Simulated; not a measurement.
# V_C (site 1) in SiC (P6_3mc), charge +2, part 2 of 2

One charge state (+2) of a vacancy in SiC (P6_3mc), run in a cell of 108 host atoms with 1 C taken out.

Plane-wave PAW DFT, r2SCAN; relaxation and single points of a defect supercell at fixed charge in a uniform background.

So far: The starting structure; Relaxation, r2SCAN.

## 3. Single point

Level of this step: plane-wave PAW DFT, r2SCAN; single point of a charged defect supercell on the structure relaxed with r2SCAN; PAW set soft_1.

The relaxed structure is kept and the sampling changed to a 2×2×2 shifted mesh. This run also reports how far each state near the gap is spread.

The sampling is now a 2×2×2 shifted mesh.

File qp2.point/input.yaml:

```yaml
crystal:
  checkpoint: "../qp2.relax.run"
  host: checkpoint
total_charge: 2
basis:
  ecutwfc: 500
  xc_grid: 2
hamiltonian:
  xc: r2scan
  pseudopotentials: { kind: paw, paw: { folder: soft_1 } }
kpoints:
  mp_grid: { grid: [2, 2, 2], shift: [0.5, 0.5, 0.5] }
scf:
  occupations: { method: fermi_dirac, width: 0.01 }
  max_iter: 80
output:
  forces: true
  eigenvalues: true
  charged_corrections:
    epsilon: [7.09, 7.09, 7.35]
    static_epsilon: [10.43, 10.43, 10.95]
    defect_position: [0.555556, 0.444444, 0.541528]
  eigenstates: { localisation: true }
  populations: true
checkpoint:
  read: "../qp2.relax.run"
  write: "../qp2.point.run"
  compress: false
  write_wavefunctions: false
  write_every: 100000
```

The run is started by

```console
dft run input.yaml --threads 4 --pin off --max-ram 15073MiB --backend cpu --events-out ev --progress --plain --runs-dir out
```

Numbers of over 12 decimals in the logs are rounded to 6 here.

Output:

```text
[...]
crystal.checkpoint: the structure is that of <dir>, a `relax` run, at its step 7: its result, under r2scan at a charge of 2 e; 107 atoms read, 0 with a starting moment; crystal.structure_sha256 for this input is
[...]
Crystal: 107 atoms, lattice volume = 1066.620 Å³
Basis set: ecut = 500 eV, 27187 PW (Γ), exchange–correlation on 144×144×240 points (8 copies of the dense FFT grid, shifted against one another)
Bands: 320, of which v1, the nominal top of the filled ones, is band 213 counted from 1 (212 counted from 0)
Symmetry: 1 space group operations
[...]
k-points: 4 of 8 (time reversal used)
[...]
SCF iter   6: F=-47896.793162 eV  HF=-47896.793162 eV  |F-HF|=6.88e-9  |Δ(HF+E_count)|=   6.34e-7  Δρ=2.66e-6  dr2=7.77e-8  dr2_τ=7.07e-9  ethr=2.35e-11  ⟨swp⟩=8.2  Hψ=7128  notcnv=0
SCF 1 converged in 6 iterations: F = -47896.793162 eV  dr2 = 7.77e-8
[...]
SCF converged after 6 iterations
Free energy (F): -47896.793162 eV
[...]
Internal energy: -47896.793162 eV  (E = F + TS)
E sigma→0 (E₀):  -47896.793162 eV
Fermi energy:    10.739982 eV
[...]
--- Forces (eV/Å), atoms counted from 1 ---
  atom   1  Si     0.05033469    -0.02997630     0.04874588
  atom   2  Si    -0.05259955     0.04687738     0.01787517
  [... 42 atoms left out ...]
  atom  45  C     -0.01558159     0.08885430    -0.03121102
  [... 1 atom left out ...]
  atom  47  C     -0.01562210     0.06014162    -0.02565873
  [... 3 atoms left out ...]
  atom  51  Si     0.02180347    -0.00470802     0.11379786
  [... 1 atom left out ...]
  atom  53  Si    -0.04502841     0.04804617    -0.03077034
  [... 3 atoms left out ...]
  atom  57  C     -0.01750833     0.00201043    -0.06436155
  [... 30 atoms left out ...]
  atom  88  Si     0.10976744    -0.05840837    -0.01446065
  [... 2 atoms left out ...]
  atom  91  C      0.04539598    -0.04836979    -0.00241724
  atom  92  C     -0.08368886    -0.02273607    -0.03286531
  [... 1 atom left out ...]
  atom  94  C     -0.06893659    -0.02849690    -0.03007378
  [... 5 atoms left out ...]
  atom 100  Si    -0.05067766     0.01346240    -0.03297938
  [... 7 atoms left out ...]
  max |Σ_I F_I| component: 4.31e-2 eV/Å
[...]
F Makov-Payne    = n/a  (the rows are of the electrons' constant alone; dft place-levels tells what screens the charge)
[...]
--- Band table (eV) ---
[...]
[... further k-points left out ...]
--- Löwdin populations: 107 sites ---
  site symbol       q [e]
     0     Si      2.8878
     1     Si      2.8898
  [... 42 atoms left out ...]
    44      C      4.9670
  [... 1 atom left out ...]
    46      C      4.9622
  [... 3 atoms left out ...]
    50     Si      3.0508
  [... 1 atom left out ...]
    52     Si      3.0736
  [... 3 atoms left out ...]
    56      C      4.9673
  [... 30 atoms left out ...]
    87     Si      3.0945
  [... 2 atoms left out ...]
    90      C      4.9770
    91      C      4.9672
  [... 1 atom left out ...]
    93      C      4.9621
  [... 5 atoms left out ...]
    99     Si      3.0731
  [... 7 atoms left out ...]
  spilling = 0.010330 (of n_electrons = 426.000000)
```

Elapsed: 2.9 min, on 4 threads of Arm Neoverse V2, shared host; peak memory 7.6 GiB; 11 min of CPU time.

Under r2SCAN at a 2×2×2 shifted mesh the largest force component on this structure is 0.21 eV/Å, so it isn't at rest in these settings.

States next to the filling edge at the first k-point, on the run's own zero (eigenstates.tsv). The participation number counts the atoms that a state is spread over, of 107; bands count from 0.

```tsv
spin	band	energy (eV)	occupation	participation	largest share on	share
both	207	9.204	2.00	67.0	C59	0.03
both	208	9.273	2.00	60.8	C58	0.04
both	209	9.373	2.00	66.4	C105	0.03
both	210	9.452	2.00	64.3	C24	0.04
both	211	9.518	2.00	59.3	C71	0.04
both	212	9.664	2.00	59.1	C36	0.03
both	213	11.546	0.00	10.1	Si53	0.21
both	214	11.999	0.00	13.4	Si88	0.18
both	215	12.060	0.00	10.6	Si51	0.26
both	216	12.865	0.00	84.3	Si51	0.03
both	217	12.906	0.00	95.6	Si88	0.03
```

Under r2SCAN at the first k-point of a 2×2×2 shifted mesh, the highest filled state is spread over 59 of 107 atoms, and the lowest empty one, 1.88 eV above it, is spread over 10 of 107 atoms.

Valence electrons by atom (Löwdin), nearest atoms first, with the excess over far atoms of the same element, which can also hold differences between inequivalent host sites (the log counts sites from 0):

```tsv
atom	distance from the centre (Å)	electrons	excess
Si88	1.92	3.094	0.195
Si53	1.95	3.074	0.174
Si100	1.95	3.073	0.174
Si51	1.98	3.051	0.151
C47	3.01	4.962	-0.031
C94	3.01	4.962	-0.031
C92	3.02	4.967	-0.026
C45	3.02	4.967	-0.026
```

From the caveats of place-levels on the r2SCAN run of this state at a 2×2×2 shifted mesh, each cut to its opening words:

- charge +2: it parts from the run at its places by a charge that spreads by about 1.7 Å along one vector (1.4 Å or more is wide), by its potential at epsilon [7.09, 7.09, [...]

## 4. What came out

```
charge                                                                 : +2
total moment                                                           : none, the run has no spin polarisation
energy gained in the first finished relaxation of this state as set up : 4.35 eV, from the randomly displaced start
largest displacement from the ideal sites                              : 0.12 Å
atoms nearest to the centre                                            : Si 1.92, Si 1.95, Si 1.95, Si 1.98, C 3.01, C 3.01, C 3.02, C 3.02, C 3.02, C 3.02, C 3.02, C 3.02, C 3.02, C 3.02 Å
highest filled state at the first k-point                              : spread over 59 of 107 atoms
lowest empty state at the first k-point                                : 1.88 eV above it, spread over 10 of 107 atoms
```

What this shows: At charge +2 the cell relaxes by 4.35 eV from its start (a figure that depends in part on that start) in its first finished relaxation; after the last one (r2SCAN) atoms stand up to 0.12 Å from the ideal sites; at the first k-point the highest filled state is spread over 59 of 107 atoms and the lowest empty one lies 1.88 eV above it. place-levels (r2SCAN) holds charge +2 at 0 μB, and puts (+2/+1) at 1.15 eV above the valence top, with a gap of 2.37 eV. The energy fell by 4.345 eV from the randomly displaced start; against the sites as typed, Si51 ends farthest off, by 0.12 Å, once the mean shift is taken out. Against a neutral run at the same places, place-levels reads the difference in charge as wide (1.66 Å where it is widest against the cell, wide from 1.36 Å); the carrier so read can be that of either run. What this leaves open: r2SCAN makes the gap too small and tends to spread out bound carriers; force components of up to 0.21 eV/Å remain in a run at the final settings.

[Logs are printed without paths, hosts, clocks, repeated set-up lines and the standing remarks that a program may print on its own settings, such as how far it seeks lower states.]

[Hosts, paths, dates, database ids (printed as entryN), source tags and the programs' standing remarks are cut or masked in the printed files.]

[A defect's name tells the site on which it was built; relaxed atoms can leave that site.]

[For some hosts the program warned that the k-mesh of the response run may be too coarse for force constants and the static dielectric constant; such warnings are not shown here.]
